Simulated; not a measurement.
**A failed many-body run on ZnSb (Pbca)**

A first try at the G0W0 gap of ZnSb (Pbca), what the program said, and an input that works.

Calculated with an electronic-structure code; G0W0 on r2SCAN, plane waves, PAW.

### 1. Starting point

It takes space group Pbca (No. 61, orthorhombic). Conventional cell: a = 6.218 Å, b = 7.741 Å, c = 8.115 Å, α = 90.00°, β = 90.00°, γ = 90.00°. Zn has 4 Sb at 2.64 to 2.94 Å and 1 Zn at 2.82 Å nearest. Sb has 4 Zn at 2.64 to 2.94 Å and 1 Sb at 2.81 Å nearest. Farther neighbours are not listed.

The cell and positions come from the Crystallography Open Database and are kept as given unless a step says otherwise. Spin-orbit coupling is left out unless a step names it. The default PAW set here is soft_2. Its files were made with PBE.

### 2. First try

Input file input.yaml:

```yaml
crystal:
  lattice:
    - [6.218, 0.0, 0.0]
    - [0.0, 7.741, 0.0]
    - [0.0, 0.0, 8.115]
  atoms:
    - { symbol: Zn, position: [0.4539, 0.1115, 0.8673] }
    - { symbol: Zn, position: [0.0461, 0.8885, 0.3673] }
    - { symbol: Zn, position: [0.9539, 0.3885, 0.1327] }
    - { symbol: Zn, position: [0.5461, 0.6115, 0.6327] }
    - { symbol: Zn, position: [0.5461, 0.8885, 0.1327] }
    - { symbol: Zn, position: [0.9539, 0.1115, 0.6327] }
    - { symbol: Zn, position: [0.0461, 0.6115, 0.8673] }
    - { symbol: Zn, position: [0.4539, 0.3885, 0.3673] }
    - { symbol: Sb, position: [0.142, 0.0841, 0.1083] }
    - { symbol: Sb, position: [0.358, 0.9159, 0.6083] }
    - { symbol: Sb, position: [0.642, 0.4159, 0.8917] }
    - { symbol: Sb, position: [0.858, 0.5841, 0.3917] }
    - { symbol: Sb, position: [0.858, 0.9159, 0.8917] }
    - { symbol: Sb, position: [0.642, 0.0841, 0.3917] }
    - { symbol: Sb, position: [0.358, 0.5841, 0.1083] }
    - { symbol: Sb, position: [0.142, 0.4159, 0.6083] }
kpoints:
  mp_grid: { grid: [1, 1, 1] }
hamiltonian:
  xc: r2scan
scf:
  occupations: { method: fixed }
gw:
  n_empty_bands: 412
  ecut_chi: 60
  qp_bands: [v4, c4]
  qp_kpoints: band_edges
  screening: { model: contour_deformation }
```

The run is started by

```
$ dft run input.yaml --threads 24 --pin off --max-ram 82944MiB --backend cuda --events-out ev --progress --plain --runs-dir out --devices 1 --max-vram 78GiB
```

Numbers of over 12 decimals in the logs are rounded to 6 here.

Log:

```text
GPUs: using 1 of 1 available (devices: 1).
Engine: dft, aarch64-unknown-linux-gnu
Pseudopotentials: kind: paw
Pseudopotential: Zn, paw, valence charge 12, recommended cutoff 500 eV (meta_gga), Zn.paw
Pseudopotential: Sb, paw, valence charge 15, recommended cutoff 500 eV (meta_gga), Sb.paw
Functional definition: r2SCAN
  parameter k0 = 0.174
  parameter k1 = 0.065
  parameter a1 = 4.9479
  exchange = r2scan_x(k0 = k0, k1 = k1, a1 = a1)
  correlation = r2scan_c
device memory: the entry about to start is reckoned to put 2.8 GiB on a device that reports 170.4 GiB free (of which the cap on the GPU budget leaves the run 78.0 GiB)
GPU FFT provider: cuFFT
GPU libraries: cuBLAS 13.8.1, cuFFT 12.4.0, cuSOLVER 12.3.2
GPU matrix products: emulated (plane waves: as basis.precision tells), large ones in fixed point in workspaces of 1.00 GiB
Crystal: 16 atoms, lattice volume = 390.604 Å³
Basis set: ecut = 500 eV, 9939 PW (Γ), exchange–correlation on 192×240×240 points (64 copies of the dense FFT grid, shifted against one another)
Bands: 130, of which v1, the nominal top of the filled ones, is band 108 counted from 1 (107 counted from 0)
Symmetry: 8 space group operations
Space group: Pbca (ITA 61), of the structure as read, at distance tolerance 7.3e-5 Å
k-points: 1
Non-local potential: Zn, projectors of the file, l = 0: 2, l = 1: 2, l = 2: 3, l = 3: 1
Non-local potential: Sb, projectors of the file, l = 0: 2, l = 1: 2, l = 2: 2, l = 3: 2
PAW form: soft (Blöchl's): semilocal exchange-correlation on the pseudo side does not see the compensation charge
PAW frozen core: Zn, regenerated for the run's functional (the file was generated under x = pbe(κ = 0.804, μ = 0.219515), c = pbe(β = 0.066725))
PAW frozen core: Sb, regenerated for the run's functional (the file was generated under x = pbe(κ = 0.804, μ = 0.219515), c = pbe(β = 0.066725))
PAW one-centre angular grid: Zn, 590 points (default); XC on 261 of its mesh's 2673 points in the sphere
PAW one-centre angular grid: Sb, 590 points (default); XC on 160 Gauss nodes
Initial density: superposition of atomic densities (neutral atoms: chi_scale 0, normalization atom), corrected by the library's trained network
Initial wavefunctions: pseudopotential atomic-orbital guess
GPU buffer pool allocated for 172800 grid points (all kernels)
GPU transforms: local potential: pruned to the plane-wave sphere, on 45×60×60; band sums: pruned to the plane-wave sphere, on 48×60×60
Functional: x = r2scan, c = r2scan; τ floored in thin density (d = 2e-4 eV/Å³)
SCF iter   1: F=—  HF=-78602.589222 eV  |F-HF|=—  |Δ(HF+E_count)|=         —  Δρ=1.49e-2  dr2=5.68e-1  dr2_τ=1.97e-2  ethr=1.77e-3  ⟨swp⟩=5.0  Hψ=444  notcnv=0  defer=19
preconditioner: auto → Resta (q_TF=auto, 2.472 Å⁻¹)  ε∞=5.5  [insulator: Δε(μ)=1.457 eV  Ē_g=10.345 eV  n_scr=100 (ndim 8)  ℏωp=21.9 eV  f_vac=0.007  ε∞_Penn≈5.5]
SCF iter   2: F=—  HF=-78602.553689 eV  |F-HF|=—  |Δ(HF+E_count)|=   3.55e-2  Δρ=3.82e-3  dr2=5.98e-2  dr2_τ=1.78e-3  ethr=2.63e-4  ⟨swp⟩=3.0  Hψ=215  notcnv=0  defer=20
SCF iter   3: F=—  HF=-78602.538445 eV  |F-HF|=—  |Δ(HF+E_count)|=   1.52e-2  Δρ=3.68e-3  dr2=4.23e-2  dr2_τ=2.55e-4  ethr=2.77e-5  ⟨swp⟩=2.0  Hψ=178  notcnv=0  defer=20
SCF iter   4: F=—  HF=-78602.538273 eV  |F-HF|=—  |Δ(HF+E_count)|=   1.73e-4  Δρ=6.99e-4  dr2=2.20e-3  dr2_τ=2.53e-5  ethr=1.96e-5  ⟨swp⟩=3.0  Hψ=179  notcnv=0  defer=20
SCF iter   5: F=—  HF=-78602.539577 eV  |F-HF|=—  |Δ(HF+E_count)|=   1.30e-3  Δρ=1.94e-4  dr2=1.77e-4  dr2_τ=7.35e-6  ethr=1.02e-6  ⟨swp⟩=2.0  Hψ=220  notcnv=0  defer=20
SCF iter   6: F=—  HF=-78602.539654 eV  |F-HF|=—  |Δ(HF+E_count)|=   7.73e-5  Δρ=7.05e-5  dr2=1.40e-5  dr2_τ=1.02e-7  ethr=8.22e-8  ⟨swp⟩=2.0  Hψ=221  notcnv=0  defer=17
SCF iter   7: F=—  HF=-78602.539671 eV  |F-HF|=—  |Δ(HF+E_count)|=   1.66e-5  Δρ=2.81e-5  dr2=2.36e-6  dr2_τ=2.35e-8  ethr=6.48e-9  ⟨swp⟩=2.0  Hψ=181  notcnv=0  defer=17
[...]
NSCF: frozen V_eff on 1 k-points
[...]
device memory: the entry about to start is reckoned to put 1.7 GiB on a device that reports 170.5 GiB free (of which the cap on the GPU budget leaves the run 78.0 GiB)
NSCF: frozen V_eff on 1 k-points
G₀W₀ screening: q 1/1
G₀W₀ self-energy: k 1/1
device memory: the entry about to start is reckoned to put 1.0 GiB on a device that reports 170.4 GiB free (of which the cap on the GPU budget leaves the run 78.0 GiB)
NSCF: frozen V_eff on 1 k-points
device memory: the entry about to start is reckoned to put 1.0 GiB on a device that reports 170.4 GiB free (of which the cap on the GPU budget leaves the run 78.0 GiB)
NSCF: frozen V_eff on 1 k-points
device memory: the entry about to start is reckoned to put 1.0 GiB on a device that reports 170.4 GiB free (of which the cap on the GPU budget leaves the run 78.0 GiB)
NSCF: frozen V_eff on 1 k-points
device memory: the entry about to start is reckoned to put 1.0 GiB on a device that reports 170.4 GiB free (of which the cap on the GPU budget leaves the run 78.0 GiB)
NSCF: frozen V_eff on 1 k-points
device memory: the entry about to start is reckoned to put 1.0 GiB on a device that reports 170.3 GiB free (of which the cap on the GPU budget leaves the run 78.0 GiB)
NSCF: frozen V_eff on 1 k-points
device memory: the entry about to start is reckoned to put 1.0 GiB on a device that reports 170.3 GiB free (of which the cap on the GPU budget leaves the run 78.0 GiB)
NSCF: frozen V_eff on 1 k-points
device memory: the entry about to start is reckoned to put 1.0 GiB on a device that reports 170.3 GiB free (of which the cap on the GPU budget leaves the run 78.0 GiB)
NSCF: frozen V_eff on 1 k-points
device memory: the entry about to start is reckoned to put 1.0 GiB on a device that reports 170.5 GiB free (of which the cap on the GPU budget leaves the run 78.0 GiB)
NSCF: frozen V_eff on 1 k-points
device memory: the entry about to start is reckoned to put 1.0 GiB on a device that reports 170.4 GiB free (of which the cap on the GPU budget leaves the run 78.0 GiB)
NSCF: frozen V_eff on 1 k-points
device memory: the entry about to start is reckoned to put 1.0 GiB on a device that reports 170.4 GiB free (of which the cap on the GPU budget leaves the run 78.0 GiB)
NSCF: frozen V_eff on 1 k-points
SCF converged after 9 iterations
Free energy (F): -78602.539672 eV
Harris-Foulkes:  -78602.539672 eV  (|F-HF|=2.21e-9)
Internal energy: -78602.539672 eV  (E = F + TS)
E sigma→0 (E₀):  -78602.539672 eV
Fermi energy:    8.158831 eV
--- Per-component energies (eV) ---
  E_band       = -1319.999608
  E_kinetic    = 2687.945574
  E_local      = -27084.490249  (includes V_loc(G=0)·N_el)
  E_nonlocal   = 7838.136363
  E_hartree    = 11868.879958
  E_xc         = -2006.918546
  E_vxc        = -1245.975116  (∫ρ·V_xc dr)
  E_paw        = -51611.556887  (= ΣΔE_a)
  E_vpaw       = -7332.039619  (= ΣTr[D̂ρ^β])
  E_aug_tail   = -0.000425  (compensation charges beyond the density's cutoff)
  E_vtau       = 78.665174  (kinetic-family band-sum trace: ∫τ·v_τ [+ j·A + Jᵃ·Aᵃ] dr)
  E_ewald      = -20297.122807
  E_core_change = 2.587346  (= ΣΔE_core)
  E_smearing   = -0.000000  (= −TS)
  E_closure    = 0.000000  (closes the sum)
  Σ components = -78602.539672   (vs F -78602.539672, Δ=0.00e0)
--- Band table (eV) ---
  k-point 0: bands = [... 104 lower, 7.4314, 7.8338, 8.0682, 8.1588, 9.6289, 10.4609, 10.7333, 10.9628, ... 18 higher]
--- G₀W₀: contour deformation, 6 samples at zero and on the imaginary axis and 1 off it, 1 q-point, 412 empty bands' worth ---
  eigenvalues of the whole cell's RPA ε∞ on this k-mesh (on a slab, of 1 + 4πα/V) = 12.7898, 17.3867, 25.3462; static W/v taken at q = 0 is 0.057082
  gw.qp_kpoints: band_edges: 1 of 1 stored k-point solved, in 1 pass; an edge of the gap read off the rows below is read off those points alone
    ik  band        ε_KS         Σx   Σc(E_QP)       V_xc       Z   E_QP_lin       E_QP  E_QP is
     0   105      7.4314   -16.2904     2.3175   -13.9160  0.7360     7.3743     7.3744  root
     0   106      7.8338   -15.9115     2.1797   -13.7037  0.7372     7.8057     7.8058  root
     0   107      8.0682   -16.5821     2.1901   -14.3132  0.7397     7.9893     7.9895  root
     0   108      8.1588   -15.9292     2.0379   -13.8550  0.7387     8.1225     8.1225  root
     0   109      9.6289    -8.1023    -3.9029   -12.1528  0.7438     9.7770     9.7765  root
     0   110     10.4609    -9.8849    -3.9472   -14.0852  0.7431    10.7157    10.7140  root
     0   111     10.7333    -7.3896    -3.9550   -11.3452  0.7476    10.7339    10.7339  root
     0   112     10.9628    -9.4032    -4.4846   -14.2634  0.7309    11.3342    11.3384  root
```

Run time: 3.2 s. Hardware: 1 × NVIDIA GB200 (shared by 2 runs) with 24 threads of Arm Neoverse V2, shared host; peak memory 2.1 GiB.

Q: What is the fault?

The run ended normally, though the input holds a fault or crude settings.

The fault: one k-point. One point can't sample the density or the screening of a small cell, and the band edges may lie elsewhere in the zone.

It printed a gap of 1.65 eV, which is an artefact of the settings.

### 3. A better input

Now the one-shot GW correction: screening in the RPA, then the self-energy of the levels asked for.

input.yaml: that of step 2 with these lines changed.

```diff
@@ -23,3 +23,3 @@
 kpoints:
-  mp_grid: { grid: [1, 1, 1] }
+  mp_grid: { grid: [2, 2, 2] }
 hamiltonian:
```

Log:

```text
GPUs: using 1 of 1 available (devices: 1).
[...]
Crystal: 16 atoms, lattice volume = 390.604 Å³
Basis set: ecut = 500 eV, 9939 PW (Γ), exchange–correlation on 192×240×240 points (64 copies of the dense FFT grid, shifted against one another)
Bands: 130, of which v1, the nominal top of the filled ones, is band 108 counted from 1 (107 counted from 0)
[... 1 set-up line as in the run before ...]
[...]
k-points: 8
[...]
SCF iter   1: F=—  HF=-78598.711226 eV  |F-HF|=—  |Δ(HF+E_count)|=         —  Δρ=1.41e-2  dr2=3.90e-1  dr2_τ=2.14e-2  ethr=1.77e-3  ⟨swp⟩=5.0  Hψ=3576  notcnv=0  defer=149
[...]
SCF iter   8: F=-78598.711015 eV  HF=-78598.711015 eV  |F-HF|=4.11e-8  |Δ(HF+E_count)|=   2.92e-7  Δρ=4.13e-6  dr2=4.70e-8  dr2_τ=4.16e-10  ethr=4.63e-11  ⟨swp⟩=12.6  Hψ=5443  notcnv=0
SCF 1 converged in 8 iterations: F = -78598.711015 eV  dr2 = 4.70e-8
[...]
NSCF: frozen V_eff on 8 k-points
[...]
G₀W₀ screening: q 1/8
[...]
SCF converged after 8 iterations
[...]
0   112     11.0060   -10.2777    -3.6662   -14.3209  0.7662    11.3858    11.3831  root
     1   105      7.4924   -15.3959     1.5747   -13.8178  0.7539     7.4890     7.4890  root
     1   106      7.4924   -15.3959     1.5747   -13.8178  0.7539     7.4890     7.4890  root
     1   107      8.3473   -15.2695     1.3247   -13.9462  0.7650     8.3488     8.3488  root
     1   108      8.3473   -15.2695     1.3247   -13.9462  0.7650     8.3488     8.3488  root
     1   109      9.7205    -7.7627    -3.2241   -11.0012  0.7768     9.7349     9.7349  root
     1   110      9.7205    -7.7627    -3.2241   -11.0012  0.7768     9.7349     9.7349  root
     1   111      9.7837   -10.1724    -3.2352   -13.6766  0.7758    10.0541    10.0527  root
[...]
7   109      9.9277    -9.2051    -3.3087   -12.7112  0.7719    10.1259    10.1250  root
     7   110      9.9277    -9.2051    -3.3087   -12.7112  0.7719    10.1259    10.1250  root
     7   111      9.9277    -9.2051    -3.3087   -12.7112  0.7719    10.1259    10.1250  root
     7   112      9.9277    -9.2051    -3.3087   -12.7112  0.7719    10.1259    10.1250  root
```

It took 9.8 s on 1 × NVIDIA GB200 (shared by 2 runs) with 24 threads; peak memory 3.6 GiB.

Numbers from this step:

```
bands summed                                 : 520
RPA ε∞ on this mesh (eigenvalues)            : 30.88, 33.61, 45.64
plane waves in the screening matrix          : 413
q-points in the mesh                         : 8
G0W0 gap on the mesh                         : 0.6870 eV
k of the valence top                         : -0.5, 0, 0
k of the conduction bottom                   : 0, 0, -0.5
starting gap on the mesh                     : 0.6316 eV
Z at the valence top                         : 0.7696
Z at the conduction bottom                   : 0.7768
least direct G0W0 gap on the computed points : 1.068 eV
```

The gap on the mesh goes from 0.63 eV to 0.69 eV, a correction of +0.06 eV, though a band edge has moved to another state.

### 4. Outcome

| Quantity | Value |
| --- | --- |
| first try | converged after 3.2 s |
| better run | G0W0 gap on the mesh 0.69 eV (2×2×2 mesh, 412 empty bands, screening to 60 eV) |

In words: The second run differs in: mesh. Bands and cutoff are finite, so the gap is not at the basis limit. The miss can reach some tenths of an eV and take either sign; the mesh is an error of its own. The 2×2×2 mesh is coarse for this cell (its supercell is 12 Å along the shortest edge). The RPA ε∞ on it, from the r2SCAN start, is 30.88, 33.61 and 45.64; such meshes misread the long-range screening, most where the gap is narrow. The RPA ε∞ on this mesh reaches over 25; with a narrow direct gap a coarse mesh can overstate it, and the correction is then too small. The many-body steps are scalar-relativistic: spin-orbit coupling is not in them.

[Paths, hosts, dates, memory and timing lines, banners, echoed tables and standing remarks are left out of the program output.]

[Logs are printed without paths, hosts, clocks, repeated set-up lines and the standing remarks that a program may print on its own settings, such as how far it seeks lower states.]

[Runs of the session that timed out or met a known fault of the program may be left out.]

[Cells called generated may have been cut or substituted from an entry of the Crystallography Open Database or the Materials Project.]

[Hosts, paths, dates, database ids (printed as entryN), source tags and the programs' standing remarks are cut or masked in the printed files.]
